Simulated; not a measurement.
# BaMnO3: the g tensor from first principles

Aim: the g tensor that the resonance of BaMnO3 should show and the anisotropy of its spins, with the hyperfine coupling at the magnetic ion.

Program: an electronic-structure code. Level of theory: DFT, PBE+U, plane-wave PAW, PAW set soft_2, collinear spin, scalar-relativistic. Results are calculated unless marked as measured.

## Step 1: Set-up

It takes space group P6_3mc (No. 186, hexagonal). Conventional cell: a = 5.721 Å, b = 5.721 Å, c = 4.882 Å, α = 90.00°, β = 90.00°, γ = 120.00°. Nearest to Ba lie 12 O at 2.87 to 3.12 Å. Mn has 6 O at 1.91 Å nearest. O has 2 Mn at 1.91 Å and 4 Ba at 2.87 to 3.12 Å nearest. Farther neighbours and most contacts between anions are not listed.

The structure is a relaxed one from the Materials Project, so its cell can be off by a few per cent.

The 2 Mn moments of the cell that is run start parallel. In a paramagnet exchange averages the ions' tensors into one line, which the cell's tensor stands for; it tells nothing where the spins pair up instead.

## Step 2: The main run

One collinear run gives the spin density, also at the nuclei; a second pass then couples the two spin channels by spin-orbit coupling for several directions of the moment, which gives orbital moments and direction energies. U = 4 eV on Mn is meant to offset the tendency of semilocal functionals to spread the spin.

Contents of input.yaml:

```yaml
crystal:
  lattice:
    - [5.7213085589, 0.0, 0.0]
    - [-2.8606542794, 4.9547985549, 0.0]
    - [0.0, 0.0, 4.88190519]
  atoms:
    - { symbol: Ba, position: [0.3333333333, 0.6666666667, 0.23182776] }
    - { symbol: Ba, position: [0.6666666667, 0.3333333333, 0.73182776] }
    - { symbol: Mn, position: [0.0, 0.0, 0.96623394], spin: 3.0 }
    - { symbol: Mn, position: [0.0, 0.0, 0.46623394], spin: 3.0 }
    - { symbol: O, position: [0.29547812, 0.14773906, 0.21601812] }
    - { symbol: O, position: [0.85226094, 0.70452188, 0.21601812] }
    - { symbol: O, position: [0.85226094, 0.14773906, 0.21601812] }
    - { symbol: O, position: [0.70452188, 0.85226094, 0.71601812] }
    - { symbol: O, position: [0.14773906, 0.29547812, 0.71601812] }
    - { symbol: O, position: [0.14773906, 0.85226094, 0.71601812] }
magnetization:
  spin_polarized: true
kpoints:
  mp_grid: { grid: [4, 4, 4] }
scf:
  lower_state_search: "off"
  occupations: { method: fermi_dirac, width: 0.01 }
hamiltonian:
  xc: pbe
  hubbard: [{ species: Mn, l: d, u_eff: 4 }]
output:
  efg:
    contact_densities: true
    quadrupole_moments_barn: { Ba: 0.236, Mn: 0.33, O: -0.02558 }
  forces: true
  eigenstates:
    nscf_kmesh: { grid: [4, 4, 4] }
    top_band: c69
    magnetocrystalline_anisotropy:
      directions:
# [... lines on directions and stored grids left out ...]
```

Command:

```bash
$ dft run input.yaml --threads 2 --pin off --max-ram 5120MiB --backend cpu --events-out ev --progress --plain --runs-dir out
```

Numbers of over 12 decimals in the logs are rounded to 6 here.

Output:

```text
[...]
Ba: output.efg is read without spin–orbit coupling, which moves field gradients at and beside such atoms by some per cent and up to a factor of two; PAW files take it under magnetization.noncollinear and magnetization.spin_orbit
Engine: dft, x86_64-unknown-linux-gnu
Pseudopotentials: kind: paw
Pseudopotential: Ba, paw, valence charge 10, recommended cutoff 420 eV (normal), Ba.paw
Pseudopotential: Mn, paw, valence charge 15, recommended cutoff 420 eV (normal), Mn.paw
Pseudopotential: O, paw, valence charge 6, recommended cutoff 420 eV (normal), O.paw
Functional definition: PBE
  parameter kappa = 0.804
  parameter beta = 0.066725
  exchange = pbe_x(kappa = kappa, mu = beta*pi^2/3)
  correlation = pbe_c(beta = beta)
Crystal: 10 atoms, lattice volume = 138.392 Å³
Basis set: ecut = 420 eV, 2741 PW (Γ), exchange–correlation on 80×80×72 points (8 copies of the dense FFT grid, shifted against one another)
Bands: 56, of which v1, the nominal top of the filled ones, is band 43 counted from 1 (42 counted from 0)
Symmetry: 12 space group operations
Space group: P63mc (ITA 186), of the structure as read, at distance tolerance 5.2e-5 Å
Magnetic group: BNS 186.203 (UNI 1433), of the structure as read, at distance tolerance 5.2e-5 Å
k-points: 12 of 64 (time reversal used)
Non-local potential: Ba, projectors of the file, l = 0: 3, l = 1: 2, l = 2: 2, l = 3: 2
Non-local potential: Mn, projectors of the file, l = 0: 3, l = 1: 2, l = 2: 3, l = 3: 1
Non-local potential: O, projectors of the file, l = 0: 2, l = 1: 2, l = 2: 1
PAW form: soft (Blöchl's): semilocal exchange-correlation on the pseudo side does not see the compensation charge
PAW one-centre angular grid: Ba, 194 points (default); XC on 64 Gauss nodes
PAW one-centre angular grid: Mn, 590 points (default); XC on 64 Gauss nodes
PAW one-centre angular grid: O, 110 points (default); XC on 64 Gauss nodes
Initial density: superposition of atomic densities (chi_scale 0.1, normalization cell, long waves kept (reshape's long-wave potential 0.01 eV rms))
Starting moments: Σ|m| = 6 μB on 2 of 10 sites
Initial wavefunctions: pseudopotential atomic-orbital guess
Functional: x = pbe(κ = 0.804, μ = 0.219515), c = pbe(β = 0.066725)
SCF iter   1: F=—  HF=-23103.966759 eV  |F-HF|=—  |Δ(HF+E_count)|=         —  Δρ=7.80e-2 (↑7.80e-2 ↓3.52e-2)  dr2=1.39e1  dr2_m=1.29e0  M=6.000 μB ∫|m|=7.099 μB  β_m=0.30  ethr=3.10e-3  ⟨swp⟩=8.0  Hψ=5611  notcnv=0
preconditioner: auto → Resta (q_TF=auto, 2.520 Å⁻¹)  ε∞=6.3  [insulator: Δε(μ)=0.257 eV  Ē_g=11.101 eV  σ=0.010 eV  W_gap=1.00  n_scr=26 (ndim 8)  ℏωp=25.6 eV  f_vac=0.000  D(μ)=0.00/eV (n_scr^D=0)  ε∞_Penn≈6.3]
spin=Collinear: Resta preconditioning applied to the charge; magnetization (m = ρ↑ − ρ↓) channel mixes plain (no charge-response kernel on spin).
SCF iter   2: F=—  HF=-23102.936101 eV  |F-HF|=—  |Δ(HF+E_count)|=    1.03e0  Δρ=3.47e-2 (↑2.53e-2 ↓3.47e-2)  dr2=2.13e0  dr2_m=5.99e-1  M=6.000 μB ∫|m|=7.144 μB  β_m=0.30  ethr=3.10e-3  ⟨swp⟩=3.2  Hψ=3082  notcnv=0  defer=170
Mixer restart at iter 2: flushing history
spin-set hold released at iteration 2 (the charge has settled, or the pull on large starting moments outlasts its swing): the magnetisation degrees of freedom join the quasi-Newton model from the next iteration; the mixer history was flushed
SCF iter   3: F=—  HF=-23103.300512 eV  |F-HF|=—  |Δ(HF+E_count)|=   3.64e-1  Δρ=2.13e-2 (↑2.13e-2 ↓1.96e-2)  dr2=7.63e-1  dr2_m=3.46e-1  M=6.000 μB ∫|m|=7.144 μB  β_m=0.50  ethr=2.48e-3  ⟨swp⟩=2.6  Hψ=2053  notcnv=0  defer=170
SCF iter   4: F=—  HF=-23103.843495 eV  |F-HF|=—  |Δ(HF+E_count)|=   5.43e-1  Δρ=1.35e-2 (↑1.35e-2 ↓1.35e-2)  dr2=9.06e-1  dr2_m=2.44e-2  M=6.000 μB ∫|m|=7.019 μB  β_m=0.47  ethr=8.87e-4  ⟨swp⟩=2.7  Hψ=2366  notcnv=0  defer=169
SCF iter   5: F=—  HF=-23103.825600 eV  |F-HF|=—  |Δ(HF+E_count)|=   1.79e-2  Δρ=3.81e-3 (↑3.81e-3 ↓3.43e-3)  dr2=2.79e-2  dr2_m=1.14e-2  M=6.000 μB ∫|m|=6.950 μB  β_m=0.73  ethr=8.87e-4  ⟨swp⟩=3.2  Hψ=2396  notcnv=0  defer=167
SCF iter   6: F=—  HF=-23103.842447 eV  |F-HF|=—  |Δ(HF+E_count)|=   1.68e-2  Δρ=1.82e-3 (↑1.82e-3 ↓1.46e-3)  dr2=6.43e-3  dr2_m=1.95e-3  M=6.000 μB ∫|m|=6.852 μB  β_m=0.83  ethr=3.25e-5  ⟨swp⟩=3.4  Hψ=2498  notcnv=0  defer=143
SCF iter   7: F=—  HF=-23103.846332 eV  |F-HF|=—  |Δ(HF+E_count)|=   3.89e-3  Δρ=7.80e-4 (↑2.20e-4 ↓7.80e-4)  dr2=1.14e-3  dr2_m=2.21e-4  M=6.000 μB ∫|m|=6.783 μB  β_m=0.92  ethr=7.48e-6  ⟨swp⟩=2.5  Hψ=2441  notcnv=0  defer=143
SCF iter   8: F=—  HF=-23103.846729 eV  |F-HF|=—  |Δ(HF+E_count)|=   3.96e-4  Δρ=5.47e-4 (↑5.47e-4 ↓1.72e-4)  dr2=6.42e-4  dr2_m=4.82e-5  M=6.000 μB ∫|m|=6.757 μB  β_m=0.96  ethr=1.33e-6  ⟨swp⟩=2.2  Hψ=2322  notcnv=0  defer=143
SCF iter   9: F=—  HF=-23103.846694 eV  |F-HF|=—  |Δ(HF+E_count)|=   3.49e-5  Δρ=1.96e-4 (↑1.96e-4 ↓2.60e-5)  dr2=3.96e-5  dr2_m=1.31e-5  M=6.000 μB ∫|m|=6.751 μB  β_m=0.98  ethr=7.46e-7  ⟨swp⟩=2.0  Hψ=1471  notcnv=0  defer=143
SCF iter  10: F=—  HF=-23103.846692 eV  |F-HF|=—  |Δ(HF+E_count)|=   1.89e-6  Δρ=3.19e-5 (↑3.19e-5 ↓2.52e-5)  dr2=2.77e-7  dr2_m=9.55e-7  M=6.000 μB ∫|m|=6.746 μB  β_m=0.99  ethr=4.61e-8  ⟨swp⟩=2.0  Hψ=2358  notcnv=0  defer=143
SCF iter  11: F=—  HF=-23103.846693 eV  |F-HF|=—  |Δ(HF+E_count)|=   8.53e-7  Δρ=1.13e-5 (↑1.13e-5 ↓5.96e-6)  dr2=3.97e-7  dr2_m=1.09e-8  M=6.000 μB ∫|m|=6.745 μB  β_m=0.99  ethr=1.16e-10  ⟨swp⟩=18.6  Hψ=11233  notcnv=0
iter 12 met the thresholds in force, and the SCF goes on: an eigenvalue changes by 0.14 meV, over its tolerance of 0.06 meV (output.eigenvalues, Limitations)
SCF iter  12: F=-23103.846693 eV  HF=-23103.846693 eV  |F-HF|=1.45e-9  |Δ(HF+E_count)|=   3.25e-8  Δρ=1.39e-6 (↑1.39e-6 ↓5.29e-7)  dr2=5.02e-9  dr2_m=5.25e-10  M=6.000 μB ∫|m|=6.745 μB  β_m=1.00  ethr=1.16e-10  ⟨swp⟩=6.8  Hψ=8024  notcnv=0
SCF iter  13: F=-23103.846693 eV  HF=-23103.846693 eV  |F-HF|=5.82e-11  |Δ(HF+E_count)|=   1.28e-9  Δρ=1.55e-7 (↑1.28e-7 ↓1.55e-7)  dr2=9.42e-11  dr2_m=3.75e-12  M=6.000 μB ∫|m|=6.744 μB  ethr=5.84e-12  ⟨swp⟩=5.2  Hψ=6917  notcnv=0
SCF 1 converged in 13 iterations: F = -23103.846693 eV  dr2 = 9.42e-11
  greatest PAW one-centre occupation: 1.000 electrons in one spin orbital (limit 2), on the Mn atom at site 3 (counted from 0), in its partial waves of l = 0
NSCF: frozen V_eff on 12 k-points
Magnetocrystalline anisotropy: 0 of 12 k-points coupled
Magnetocrystalline anisotropy: 12 of 12 k-points coupled
SCF converged after 13 iterations
an eigenvalue changed by more than its tolerance at an iteration that met the thresholds in force, so the SCF went on 1 time: the last check found none over its tolerance
Magnetization: 6.0000 μB (46.0000 up, 40.0000 down)
Absolute magnetization: 6.7687 μB (∫|ρ↑−ρ↓|, with the PAW one-centre terms)
Spin contamination: 0.1765 ħ² per cell (⟨S²⟩ above its minimum at these occupations)
Per-site moments (μB) at R_I (Å): [(0.00315586, 1.182982), (0.00315586, 1.182982), (2.657161, 0.785960), (2.657161, 0.785960), (-0.030519, 0.785960), (-0.030519, 0.785960), (-0.030519, 0.785960), (-0.030519, 0.785960), (-0.030519, 0.785960), (-0.030519, 0.785960)]
Free energy (F): -23103.846693 eV
Harris-Foulkes:  -23103.846693 eV  (|F-HF|=5.82e-11)
Internal energy: -23103.846693 eV  (E = F + TS)
E sigma→0 (E₀):  -23103.846693 eV
Fermi energy:    10.107538 eV
[...]
--- Forces (eV/Å), atoms counted from 1 ---
  atom   1  Ba    -0.00000000     0.00000000     0.01219427
  atom   2  Ba    -0.00000000    -0.00000000     0.01219427
  atom   3  Mn    -0.00000000     0.00000000     0.01848189
  atom   4  Mn     0.00000000    -0.00000000     0.01848189
  atom   5  O      0.38882474     0.22448807    -0.01022531
  atom   6  O     -0.00000000    -0.44897614    -0.01022531
  atom   7  O     -0.38882474     0.22448807    -0.01022531
  atom   8  O     -0.38882474    -0.22448807    -0.01022531
  atom   9  O      0.00000000     0.44897614    -0.01022531
  atom  10  O      0.38882474    -0.22448807    -0.01022531
  max |Σ_I F_I| component: 4.42e-7 eV/Å
--- PAW observables at the nuclei: V_zz in 10²¹ V/m², potentials from the cell's mean, atoms counted from 1 ---
  atom   1  Ba V_zz =   +10.657014   η = 0.0000   by run symmetry: allowed   C_q = +60.8138 MHz
            electrostatic potential = -9625.520022 V   contact ρ = 2065454.774848 e/Å³   contact ρ_s (e/Å³): all electrons +0.389212, valence +0.387876
  atom   2  Ba V_zz =   +10.657014   η = 0.0000   by run symmetry: allowed   C_q = +60.8138 MHz
            electrostatic potential = -9625.520022 V   contact ρ = 2065454.774848 e/Å³   contact ρ_s (e/Å³): all electrons +0.389212, valence +0.387876
  atom   3  Mn V_zz =    -1.718128   η = 0.0000   by run symmetry: allowed   C_q = -13.7096 MHz
            electrostatic potential = -3029.375168 V   contact ρ = 87802.122218 e/Å³   contact ρ_s (e/Å³): all electrons -2.013063, valence +4.564684
  atom   4  Mn V_zz =    -1.718128   η = 0.0000   by run symmetry: allowed   C_q = -13.7096 MHz
            electrostatic potential = -3029.375168 V   contact ρ = 87802.122218 e/Å³   contact ρ_s (e/Å³): all electrons -2.013063, valence +4.564684
[...]
atom   9  O  V_zz =    -7.686526   η = 0.0307   by run symmetry: allowed   C_q = +4.7543 MHz
            electrostatic potential = -626.449479 V   contact ρ = 2158.121106 e/Å³   contact ρ_s (e/Å³): all electrons +0.127748, valence +0.074812
  atom  10  O  V_zz =    -7.686526   η = 0.0307   by run symmetry: allowed   C_q = +4.7543 MHz
            electrostatic potential = -626.449479 V   contact ρ = 2158.121106 e/Å³   contact ρ_s (e/Å³): all electrons +0.127748, valence +0.074812
--- Band table (eV; the first three rows and the last of 24) ---
[...]
Occupation matrices written to <dir>
```

Run time: 99 s. Hardware: 2 threads of Intel Xeon Platinum 8488C (Sapphire Rapids), shared host; peak memory 0.82 GiB.

The cell carries 6.00 μB, S = 3/2 on each ion. Mn (atom 3) has 6 O at 1.91 Å round it and 2.66 μB in its sphere.

The spin-orbit pass, by direction of the magnetisation (its table summed over the atoms):

| direction | energy (meV) | orbital moment (μB) | on atom 3 (μB) |
| --- | --- | --- | --- |
| [1 0 0] | 0.0000 | -0.0166 | -0.0134 |
| [0 1 0] | 0.0000 | -0.0166 | -0.0134 |
| [0 0 1] | 0.1953 | -0.0074 | -0.0097 |
| [1 1 0] | 0.0000 | -0.0166 | -0.0134 |
| [1 0 1] | 0.0976 | -0.0120 | -0.0116 |
| [0 1 1] | 0.0976 | -0.0120 | -0.0116 |
| [1 1 1] | 0.0651 | -0.0135 | -0.0122 |

With g(n) = 2.0023 + L(n)/S, L and S summed over the cell's ions (S = 3), fitted to a symmetric tensor and averaged over the point group, the principal values are:

```csv
g,axis x,axis y,axis z
1.9968,0.73,-0.68,0.00
1.9968,0.68,0.73,0.00
1.9998,0.00,0.00,1.00
```

One ion alone (atom 3, its own sphere) gives ⊥ 1.993, ∥ 1.996. The cell's tensor adds the ligands' share.

The direction energies per ion, fitted to a tensor and divided by S(S − 1/2), give D = +0.525 cm⁻¹ (+15.7 GHz).

Isotropic hyperfine couplings from the spin density at the nuclei:

```csv
atom,nucleus,atoms with this value,A_iso (MHz)
3,⁵⁵Mn,2,-109.8
1,¹³⁷Ba,2,9.6
5,¹⁷O,6,-3.8
```

The ion's own value rests on core polarisation and comes out too small in this program at this level.

## Step 3: Cost against result

No level is known beforehand to be right for these quantities, so U and numerical settings are varied. Also left out: LDA, where the gap closes (under 0.06 eV), so that a single-ion reading fails.

Times are on 2 threads of Intel Xeon Platinum 8488C (Sapphire Rapids), shared host.

| run | mesh | time | moment (μB) | g₁ | g₂ | g₃ | D (MHz) | A_iso ⁵⁵Mn (MHz) | A_iso ¹³⁷Ba (MHz) |
| --- | --- | --- | --- | --- | --- | --- | --- | --- | --- |
| PBE+U Mn 4 eV | 4×4×4 | 99 s | 3.00 | 1.9968 | 1.9968 | 1.9998 | 15740 | -109.8 | 9.6 |
| PBE | 4×4×4 | 96 s | 3.00 | 1.9944 | 1.9945 | 1.9993 | 11819 | -100.6 | 11.7 |
| PBE+U Mn 6 eV | 4×4×4 | 91 s | 3.00 | 1.9974 | 1.9974 | 1.9998 | 16437 | -114.3 | 9.0 |
| PBE+U Mn 4 eV, coarser mesh | 3×3×3 | 78 s | 3.00 | 1.9968 | 1.9968 | 1.9998 | 15123 | -109.4 | 9.4 |

## Step 4: Summary of results

| Quantity | Value |
| --- | --- |
| spin | S = 3/2 on Mn (as for Mn⁴⁺ d³), 6 O at 1.91 Å |
| g | ⊥ 1.9968, ∥ 1.9998 |
| D | +0.525 cm⁻¹ (+15.7 GHz) |
| A_iso on Mn, atom 3 | -109.8 MHz (⁵⁵Mn) |
| A_iso on Ba, atom 1 | 9.6 MHz (¹³⁷Ba) |
| A_iso on O, atom 5 | -3.8 MHz (¹⁷O) |

In words: As a paramagnet of local spins, BaMnO3 has S = 3/2 on each ion and g = ⊥ 1.9968, ∥ 1.9998, with D = +0.525 cm⁻¹ (+15.7 GHz) (PBE+U Mn 4 eV); the run puts the contact coupling on Mn at -110 MHz. The shift is negative: in a shell less than half full the orbital moment opposes the spin. D > 0: the spin prefers the plane across the main axis. The mean g shift is -0.006 at U = 0 eV, -0.005 at U = 4 eV and -0.004 at U = 6 eV. The run with coarser mesh moves g by less than 0.0001. Over the levels the principal g values move by up to 0.0030. The ion's own sphere gives a mean shift of -0.008 against -0.005 for the cell: the other atoms hold an orbital moment of opposite sign that cancels part of the ion's. Over the levels whose D holds up it spans +0.394 cm⁻¹ (+11.8 GHz) to +0.548 cm⁻¹ (+16.4 GHz). Orbital moments are counted in the atomic spheres alone. The contact coupling of a d ion comes from core polarisation, which the runs underestimate, at times by more than half, by the functional and perhaps by the program's treatment of the core; the orbital part of the hyperfine coupling isn't included. Contact couplings are scalar-relativistic, without spin-orbit terms, which matters on the heavy nuclei. The parallel pattern is a device, not a claim about the crystal's order. In it the couplings also hold the fields sent by neighbouring ions, which cancel in part in other patterns, so they aren't those of a dilute ion. In a concentrated magnet the direction energies also hold anisotropic exchange, and the dipolar anisotropy, which can be as large as this, is left out, so the crystal's easy axis can differ.

[Logs are printed without paths, hosts, clocks, repeated set-up lines and the standing remarks that a program may print on its own settings, such as how far it seeks lower states.]

[Hosts, paths, dates, database ids (printed as entryN), source tags and the programs' standing remarks are cut or masked in the printed files.]

[A later check with an all-electron program, on Mn²⁺ in one crystal, gave about the same coupling, so for Mn the shortfall against experiment is probably not the program's treatment of the core; other ions were not checked so.]
